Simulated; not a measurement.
```
ZnAu (Pm-3m): relaxing the cell for a phonon run
1.0
     3.12781    0.00000    0.00000
     0.00000    3.12781    0.00000
     0.00000    0.00000    3.12781
Zn Au
1 1
Direct
  0.50000 0.50000 0.50000
  0.00000 0.00000 0.00000
# method: DFT PBEsol, scalar-relativistic, plane waves, PAW; PAW set soft_1
# program: unnamed code
# settings of one run: cutoff 420 eV, 16×16×16 k-mesh, Methfessel-Paxton occupations, smearing width 0.2 eV, PAW set soft 1
# cost: 3 runs, 12 s in all on 4 threads of Arm Neoverse V2, shared host (the runs of this entry)
# notes: The runs are without spin polarisation, although the cell has an odd electron count. Spin-orbit coupling is left out, which can matter for the heavy elements here. The PAW files were made for PBE and serve the other functionals too.
# space group after relaxation (within 0.01 Å): Pm-3m
# lattice constant a: 3.128 Å
# lattice constant b: 3.128 Å
# lattice constant c: 3.128 Å
# volume per atom: 15.3 Å³
```

[Logs are printed without paths, hosts, clocks, repeated set-up lines and the standing remarks that a program may print on its own settings, such as how far it seeks lower states.]

[Hosts, paths, dates, database ids (printed as entryN), source tags and the programs' standing remarks are cut or masked in the printed files.]
